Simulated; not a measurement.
# Optical response of ZnO (zincite)

Aim: the dielectric function of ZnO (zincite), and the optical constants that follow from it.

Calculated with an electronic-structure code; DFT, PBE, plane-wave PAW, default files, scalar-relativistic, independent-particle optical response without local fields.

The experiments to compare with:

For ZnO, wurtzite (bulk crystal), “Band structure of ZnO from resonant x-ray emission spectroscopy” (2008, arxiv:0805.4641) quotes earlier work: band gap (fundamental direct gap at Gamma, experimental literature value) 3.4 eV [Rounded literature value quoted in passing for comparison with theory; sample, method and …].

This is a report of a sequence of runs, with most program output left out.

### 1. Set-up

The structure is hexagonal, space group P6_3mc (No. 186). The conventional cell has a = 3.249 Å, b = 3.249 Å, c = 5.206 Å, α = 90.00°, β = 90.00°, γ = 120.00°. Zn has 4 O at 1.97 to 1.98 Å nearest. Nearest to O lie 4 Zn at 1.97 to 1.98 Å. Farther neighbours and most contacts between anions are not listed.

### 2. Ground state and bands

First the ground state: is it a metal or has it a gap?

This step: DFT, PBE, plane-wave PAW, default files, scalar-relativistic, ground state.

File input.yaml:

```yaml
crystal:
  lattice:
    - [3.249308, 0.0, 0.0]
    - [-1.624654, 2.8139832727, 0.0]
    - [0.0, 0.0, 5.205709]
  atoms:
    - { symbol: Zn, position: [0.6666666667, 0.3333333333, 0.0] }
    - { symbol: Zn, position: [0.3333333333, 0.6666666667, 0.5] }
    - { symbol: O, position: [0.3333333333, 0.6666666667, 0.87901] }
    - { symbol: O, position: [0.6666666667, 0.3333333333, 0.37901] }
kpoints:
  mp_grid: { grid: [8, 8, 5] }
  band_path:
    path:
      - [[0.0, 0.0, 0.0], [0.5, 0.0, 0.0], [0.33333333, 0.33333333, 0.0], [0.0, 0.0, 0.0], [0.0, 0.0, 0.5], [0.5, 0.0, 0.5], [0.33333333, 0.33333333, 0.5], [0.0, 0.0, 0.5]]
      - [[0.5, 0.0, 0.5], [0.5, 0.0, 0.0]]
      - [[0.33333333, 0.33333333, 0.0], [0.33333333, 0.33333333, 0.5]]
    npoints: 7
scf:
  occupations: { method: fermi_dirac, width: 0.05 }
  n_extra_bands: 8
hamiltonian:
  xc: pbe
  pseudopotentials: { kind: paw }
output:
  forces: true
  stress: true
  populations: true
  write_bands: true
  write_density: true
  write_potential: true
  elf: true
  volumetric_format: npy
```

Command:

```
dft run input.yaml --threads 4 --pin off --max-ram 8192MiB --backend cpu --events-out ev --progress --plain --runs-dir out
```

The job ended after 2.5 s (4 threads of Arm Neoverse V2, shared host; peak memory 0.37 GiB).

Numbers from this step:

* free energy: -7773.6661 eV
* Fermi energy: 7.661 eV
* gap by band count: 0.8044 eV
* electrons: 36
* symmetry operations: 12
* pressure: 4.914 GPa
* volume: 47.60 Å³
* gap on the path: 0.8044 eV
* least direct gap on the path: 0.8044 eV

There is a gap, 0.80 eV on the path, so no carriers' term is needed. The cell is left with a pressure of 4.9 GPa and forces up to 0.07 eV/Å, as it stands unrelaxed at this level.

The electronic bands at the labelled points (eV, zero at the Fermi level; v1 is the highest filled band, c1 the lowest empty one):

```csv
point,v4,v3,v2,v1,c1,c2,c3,c4
Γ,-1.25,-0.51,-0.44,-0.44,0.37,4.79,7.83,12.44
0.43 of the way,-1.89,-1.79,-0.82,-0.74,2.40,6.27,7.78,9.67
M,-3.26,-2.71,-1.72,-1.26,5.35,6.44,7.20,8.06
0.43 of the way,-3.49,-2.84,-1.90,-1.55,5.87,6.90,7.23,8.09
K,-3.96,-2.35,-2.35,-2.14,7.26,7.26,7.27,7.71
0.43 of the way,-3.01,-2.46,-1.26,-1.21,3.97,7.19,8.04,8.63
Γ,-1.25,-0.51,-0.44,-0.44,0.37,4.79,7.83,12.44
0.57 of the way,-1.09,-1.09,-0.59,-0.59,1.72,4.14,8.44,11.59
A,-0.84,-0.84,-0.84,-0.84,3.03,3.03,9.69,9.69
0.43 of the way,-1.64,-1.64,-1.25,-1.25,4.10,4.10,9.26,9.26
L,-1.94,-1.94,-1.79,-1.79,5.30,5.30,7.99,7.99
0.43 of the way,-2.43,-2.43,-1.70,-1.70,5.88,5.88,8.03,8.03
H,-3.11,-3.11,-1.66,-1.66,7.58,7.58,7.60,7.60
0.43 of the way,-2.02,-2.02,-1.70,-1.70,5.10,5.10,8.72,8.72
A,-0.84,-0.84,-0.84,-0.84,3.03,3.03,9.69,9.69
jump to L,-1.94,-1.94,-1.79,-1.79,5.30,5.30,7.99,7.99
0.57 of the way,-2.80,-2.53,-1.58,-1.41,5.11,6.17,7.50,8.13
M,-3.26,-2.71,-1.72,-1.26,5.35,6.44,7.20,8.06
jump to K,-3.96,-2.35,-2.35,-2.14,7.26,7.26,7.27,7.71
0.43 of the way,-3.92,-2.36,-2.08,-2.08,7.33,7.33,7.36,7.69
H,-3.11,-3.11,-1.66,-1.66,7.58,7.58,7.60,7.60
```

Electrostatic potential energy in the ac plane at fractional y = 0.333, with atoms of Zn and O within 0.2 Å of it. With pseudopotentials it is smooth inside the atoms' cores, unlike the true potential.

Ten even steps from '_' (-36 eV) to '@' (11 eV):
```
@@@@@@@@@@@@%%**--..________::==##
@@@@@@@@@@@@%%##==::......::--++##
@@@@@@@@@@@@@@%%**==--::::--==##%%
@@@@@@@@@@@@@@@@%%**++==++++##%%@@
@@@@@@@@@@@@@@@@@@%%%%####%%@@@@@@
@@@@@@@@@@@@@@@@@@@@@@@@@@@@@@@@@@
@@@@@@@@@@@@@@@@@@@@@@@@@@@@@@@@@@
@@@@@@@@@@@@@@@@@@@@@@@@@@@@@@@@@@
@@@@@@@@@@@@@@@@@@@@@@@@@@@@@@@@@@
@@@@@@@@@@@@@@@@@@@@@@@@@@@@@@@@@@
@@@@%%%%%%@@@@@@@@@@@@@@@@@@@@@@@@
@@%%%%##%%%%@@@@@@@@@@@@@@@@@@@@@@
%%%%######%%@@@@@@@@%%%%%%@@@@@@@@
@@%%######%%@@@@@@##==----++%%@@@@
@@%%%%##%%%%@@@@##--..____..==%%@@
@@@@%%%%%%@@@@@@**::________--##@@
@@@@@@@@@@@@@@@@++..________::##@@
@@@@@@@@@@@@@@@@**::______..--%%@@
@@@@@@@@@@@@@@@@%%++::....--**@@@@
@@@@@@@@@@@@@@@@@@%%**++++##@@@@@@
@@@@@@@@@@@@@@@@@@@@@@@@@@@@@@@@@@
@@@@@@@@@@@@@@@@@@%%%%####%%@@@@@@
@@@@@@@@@@@@@@@@%%**++++++++##%%@@
@@@@@@@@@@@@@@%%**==--::::--==##%%
@@@@@@@@@@@@%%##==::......::--++##
@@@@@@@@@@@@%%**--..________::==##
%%@@@@@@@@@@%%++--..________::==**
```
Atoms in or near the plane, at fractional coordinates: Zn at (0.67, 0.00), O at (0.67, 0.38).

Valence density in the ac plane at fractional y = 0.333, with atoms of Zn and O within 0.2 Å of it. It is the smooth field of the valence electrons, not physical close to the nuclei.

Values in e/Å³, 22 rows by 14 columns, each cell a mean:
```
 0  0  0  0  0  0  1  3 11 23 18  6  2  1
 0  0  0  0  0  0  1  1  3  6  5  2  1  0
 0  0  0  0  0  0  0  1  1  1  1  1  0  0
 0  0  0  0  0  0  0  0  0  0  0  0  0  0
 0  0  0  0  0  0  0  0  0  0  0  0  0  0
 0  0  0  0  0  0  0  0  0  0  0  0  0  0
 0  0  0  0  0  0  0  0  0  0  0  0  0  0
 0  0  0  0  0  0  0  0  0  0  0  0  0  0
 0  0  0  0  0  0  0  0  0  0  0  0  0  0
 0  0  0  0  0  0  0  0  0  1  0  0  0  0
 0  0  0  0  0  0  0  1  1  2  1  1  1  0
 0  0  0  0  0  0  1  1  3  4  3  2  1  0
 0  0  0  0  0  0  1  2  5  6  6  4  2  1
 0  0  0  0  0  0  1  3  5  7  6  4  2  1
 0  0  0  0  0  0  1  2  4  5  5  3  1  0
 0  0  0  0  0  0  0  1  2  3  2  1  1  0
 0  0  0  0  0  0  0  1  1  1  1  1  0  0
 0  0  0  0  0  0  0  0  1  1  1  0  0  0
 0  0  0  0  0  0  0  1  1  1  1  1  0  0
 0  0  0  0  0  0  0  1  3  5  4  2  1  0
 0  0  0  0  0  0  1  3  9 19 15  5  1  0
 0  0  0  0  0  0  1  4 17 36 28  9  2  1
```
Atoms in or near the plane, at fractional coordinates: Zn at (0.67, 0.00), O at (0.67, 0.38).

### 3. Spectrum

The spectrum is a sum over vertical transitions between filled and empty bands at the fixed density, so many empty bands are needed.

This step: DFT, PBE, plane-wave PAW, default files, scalar-relativistic, independent-particle optical response without local fields.

input.yaml, the sections that differ from step 2:

```yaml
kpoints:
  mp_grid: { grid: [8, 8, 5] }
scf:
  occupations: { method: fixed }
output:
  optics:
    e_range: [0, 20]
    de: 0.05
    sigma: 0.1
    nscf_kmesh: { grid: [12, 12, 6] }
    bands: { spectra_wanted_up_to: 20 }
# crystal, hamiltonian: as in step 2
```

It took 42 s on 4 threads; peak memory 0.96 GiB.

Read-outs, printed or worked out from the files:

| Quantity | Value |
| --- | --- |
| electronic dielectric constant ε∞, mean over x, y and z (by symmetry where fewer were run) | 5.203 |
| absorption onset, first axis (α over 10⁴ cm⁻¹, or the direct gap if that lies higher) | 0.8340 eV |
| main peak of Im epsilon, first axis | 10.18 eV |
| photocurrent from vertical transitions in a film 500 nm thick on a perfect mirror (two passes), AM1.5G, no front reflection, all carriers collected | 52.60 mA/cm² |
| least direct gap on the mesh | 0.8044 eV |
| bands summed | 44 |
| spectra valid up to | 31.87 eV |
| program's estimate of the k-sum error in Im epsilon | 0.03 % |
| electrons in the f-sum | 14.77 |

The Im ε has structure finer than the step of the table below, so its rows give means over 0.5 eV, whole bins alone (the curve runs from 0 to 20 eV). Peaks (eV: height): E ∥ x or y 6.60: 2.92, 10.20: 5.14, 11.95: 4.25, 12.60: 4.52; E ∥ z 6.65: 3.38, 9.00: 3.09, 10.80: 5.17, 12.05: 5.21.

Im ε against photon energy; means over each step:

```csv
photon energy (eV),E ∥ x or y,E ∥ z
0.5,0.0128,0.00160
1.0,1.17,0.944
1.5,1.65,1.72
2.0,1.58,1.73
2.5,1.48,1.65
3.0,1.40,1.58
3.5,1.36,1.52
4.0,1.36,1.50
4.5,1.41,1.51
5.0,1.51,1.57
5.5,1.70,1.71
6.0,2.11,2.01
6.5,2.70,2.88
7.0,2.65,3.00
7.5,2.47,2.53
8.0,2.19,2.34
8.5,2.14,2.48
9.0,2.52,3.01
9.5,3.19,2.70
10.0,4.59,2.45
10.5,4.81,3.54
11.0,4.43,3.92
11.5,3.31,3.14
12.0,3.82,4.73
12.5,3.74,4.79
13.0,3.40,4.29
13.5,3.42,3.89
14.0,3.35,3.68
14.5,2.53,2.09
15.0,1.72,1.47
15.5,1.29,1.12
16.0,1.25,1.29
16.5,1.06,1.25
17.0,0.978,1.10
17.5,0.991,0.991
18.0,0.963,0.963
18.5,0.945,0.979
19.0,0.657,0.674
19.5,0.517,0.499
```

Table of Re ε by photon energy:

```csv
photon energy (eV),E ∥ x or y,E ∥ z
0.0,5.19,5.22
0.5,5.41,5.40
1.0,5.88,6.22
1.5,4.85,5.10
2.0,4.38,4.54
2.5,4.14,4.22
3.0,4.02,4.05
3.5,3.98,3.95
4.0,3.98,3.92
4.5,4.03,3.94
5.0,4.11,4.01
5.5,4.22,4.12
6.0,4.35,4.29
6.5,4.10,4.50
7.0,3.50,3.10
7.5,3.09,2.93
8.0,3.13,3.04
8.5,3.55,3.35
9.0,3.90,3.01
9.5,4.03,2.55
10.0,3.96,2.99
10.5,2.17,3.84
11.0,1.24,1.61
11.5,1.10,2.45
12.0,0.784,2.37
12.5,1.67,1.13
13.0,0.216,-0.257
13.5,0.171,-0.360
14.0,-0.431,-1.34
14.5,-1.19,-1.32
15.0,-0.870,-0.929
15.5,-0.516,-0.441
16.0,-0.315,-0.131
16.5,-0.147,-0.116
17.0,-0.0918,-0.199
17.5,0.152,0.118
18.0,0.0791,0.0404
18.5,0.0426,-0.127
19.0,0.0193,-0.0852
19.5,0.210,0.140
20.0,0.397,0.273
```

Refractive index n and extinction k against photon energy:

```csv
photon energy (eV),"n, E ∥ x or y","k, E ∥ x or y","n, E ∥ z","k, E ∥ z"
0,2.28,0,2.28,0
1,2.44,0.278,2.50,0.220
2,2.13,0.371,2.17,0.399
3,2.03,0.344,2.05,0.385
4,2.02,0.337,2.02,0.371
5,2.06,0.366,2.04,0.385
6,2.14,0.495,2.12,0.468
7,1.98,0.658,1.93,0.779
8,1.86,0.587,1.85,0.629
9,2.06,0.601,1.91,0.808
10,2.24,1.04,1.84,0.637
11,1.69,1.28,1.66,1.06
12,1.58,1.31,2.01,1.29
13,1.36,1.27,1.44,1.52
14,1.21,1.38,1.18,1.65
15,0.728,1.18,0.629,1.15
16,0.703,0.900,0.778,0.858
17,0.666,0.731,0.680,0.813
18,0.721,0.664,0.697,0.667
19,0.574,0.557,0.543,0.617
20,0.725,0.359,0.639,0.368
```

Values under 1 per cm are given as 1. Absorption coefficient against photon energy:

```csv
photon energy (eV),E ∥ x or y (1/cm),E ∥ z (1/cm)
0.0,1,1
0.5,1,1
1.0,28198,22342
1.5,56485,57650
2.0,75226,80956
2.5,90439,1.0e5
3.0,1.0e5,1.2e5
3.5,1.2e5,1.3e5
4.0,1.4e5,1.5e5
4.5,1.6e5,1.7e5
5.0,1.9e5,2.0e5
5.5,2.3e5,2.3e5
6.0,3.0e5,2.8e5
6.5,4.4e5,4.3e5
7.0,4.7e5,5.5e5
7.5,5.0e5,5.2e5
8.0,4.8e5,5.1e5
8.5,4.7e5,5.4e5
9.0,5.5e5,7.4e5
9.5,7.0e5,7.1e5
10.0,1.0e6,6.5e5
10.5,1.3e6,8.3e5
11.0,1.4e6,1.2e6
11.5,1.2e6,9.8e5
12.0,1.6e6,1.6e6
12.5,1.5e6,1.8e6
13.0,1.7e6,2.0e6
13.5,1.7e6,2.0e6
14.0,2.0e6,2.3e6
14.5,2.1e6,2.0e6
15.0,1.8e6,1.7e6
15.5,1.5e6,1.4e6
16.0,1.5e6,1.4e6
16.5,1.3e6,1.4e6
17.0,1.3e6,1.4e6
17.5,1.2e6,1.2e6
18.0,1.2e6,1.2e6
18.5,1.3e6,1.4e6
19.0,1.1e6,1.2e6
19.5,8.2e5,8.5e5
20.0,7.3e5,7.5e5
```

The loss function −Im 1/ε at q → 0 has structure finer than the step of the table below, so its rows give means over 1 eV, whole bins alone (the curve runs from 0 to 20 eV). Peaks (eV: height): E ∥ x or y 19.4: 1.72; E ∥ z 19.4: 1.91.

The loss function −Im 1/ε at q → 0 by energy loss; means over each step:

```csv
energy loss (eV),E ∥ x or y,E ∥ z
1,0.0317,0.0264
2,0.0718,0.0723
3,0.0770,0.0833
4,0.0770,0.0848
5,0.0790,0.0849
6,0.0929,0.0898
7,0.142,0.152
8,0.146,0.158
9,0.119,0.167
10,0.135,0.162
11,0.220,0.193
12,0.254,0.175
13,0.277,0.231
14,0.294,0.258
15,0.470,0.508
16,0.785,0.800
17,1.00,0.915
18,1.01,0.985
19,1.46,1.50
```

From ε follow the optical constants at some laser and lamp lines:

```csv
wavelength (nm),n xy,k xy,R (%) xy,1/α xy,n z,k z,R (%) z,1/α z
1550,2.49,0.076,18.2,1.6 µm,2.45,0.019,17.7,6.4 µm
800,2.22,0.373,15.5,171 nm,2.27,0.383,16.3,166 nm
532,2.08,0.362,13.5,117 nm,2.11,0.398,14.2,106 nm
365,2.02,0.338,12.5,86 nm,2.03,0.378,12.9,77 nm
308,2.02,0.337,12.6,73 nm,2.02,0.371,12.7,66 nm
248,2.06,0.366,13.2,54 nm,2.04,0.385,13.1,51 nm
193,2.14,0.614,16.4,25 nm,2.21,0.593,17.0,26 nm
```

Rows near the edge hang on the gap, which this functional as a rule makes too small, and phonon-assisted absorption is left out.

In reflection the computed colour is grey: x = 0.320, y = 0.335, luminous reflectivity 14 %.

The f-sum over the summed bands holds 14.8 of the cell's 36 electrons outside the frozen cores, 4 of which lie in bands more than 12 eV below the Fermi level, whose transitions come at higher energies. Up to 20 eV the strength has a mean oscillator energy of 8.3 eV, close to the main peak.

### 4. What came out

```
gap on the path                                                                                                                                     : 0.804 eV
least direct gap on the path                                                                                                                        : 0.804 eV
electronic dielectric constant ε∞, mean over x, y and z (by symmetry where fewer were run) (independent particles)                                  : 5.20
absorption onset, first axis (α over 10⁴ cm⁻¹, or the direct gap if that lies higher)                                                               : 0.834 eV
main peak of Im epsilon, first axis                                                                                                                 : 10.2 eV
photocurrent from vertical transitions in a film 500 nm thick on a perfect mirror (two passes), AM1.5G, no front reflection, all carriers collected : 52.6 mA/cm²
```

In words: At this level (PBE, independent particles) ZnO has a mean ε∞ = 5.20 and n = 2.49 at 1550 nm (E ∥ x); absorption sets in near 0.8 eV, and Im ε peaks at 10.2 eV (E ∥ x). The gap on the path is direct, 0.80 eV. The absorption coefficient passes 10⁴ cm⁻¹ at 0.83 eV, in the infrared, so it absorbs across the visible. Distinct maxima of Im ε, read by a parabola through the highest points, lie at 10.18 eV (5.2), 10.74 eV (4.9), 11.94 eV (4.3) and 12.60 eV (4.5) for E ∥ x or y. The static values by axis are 5.19 (xy), 5.22 (z). The f-sum over the summed bands holds 14.8 of the cell's 36 electrons outside the frozen cores, 4 of which lie in bands more than 12 eV below the Fermi level, whose transitions come at higher energies. Up to 20 eV the strength has a mean oscillator energy of 8.3 eV, close to the main peak. In reflection the computed colour is grey: x = 0.320, y = 0.335, luminous reflectivity 14 %. Excitons and phonon-assisted transitions are missing, and so are local fields; PBE gaps are as a rule too small, which pulls the onset down and ε∞ up. In the base run ε includes the program's bounded estimate of what the bands above those summed add.

Comparison with the measured values:

| quantity | measured | PBE |
| --- | --- | --- |
| band gap (direct gap) (eV) | 3.4 | 0.80 (-2.60 eV) |

Measured values from arxiv:0805.4641 (2008).

How well it matches: The band gap is off by -2.60 eV: a clear miss. Local and semilocal functionals usually give gaps below the measured ones. Zero-point and thermal motion shift the measured gap. No cell relaxation is part of this session.

[Logs are printed without paths, hosts, clocks, repeated set-up lines and the standing remarks that a program may print on its own settings, such as how far it seeks lower states.]

[Hosts, paths, dates, database ids (printed as entryN), source tags and the programs' standing remarks are cut or masked in the printed files.]
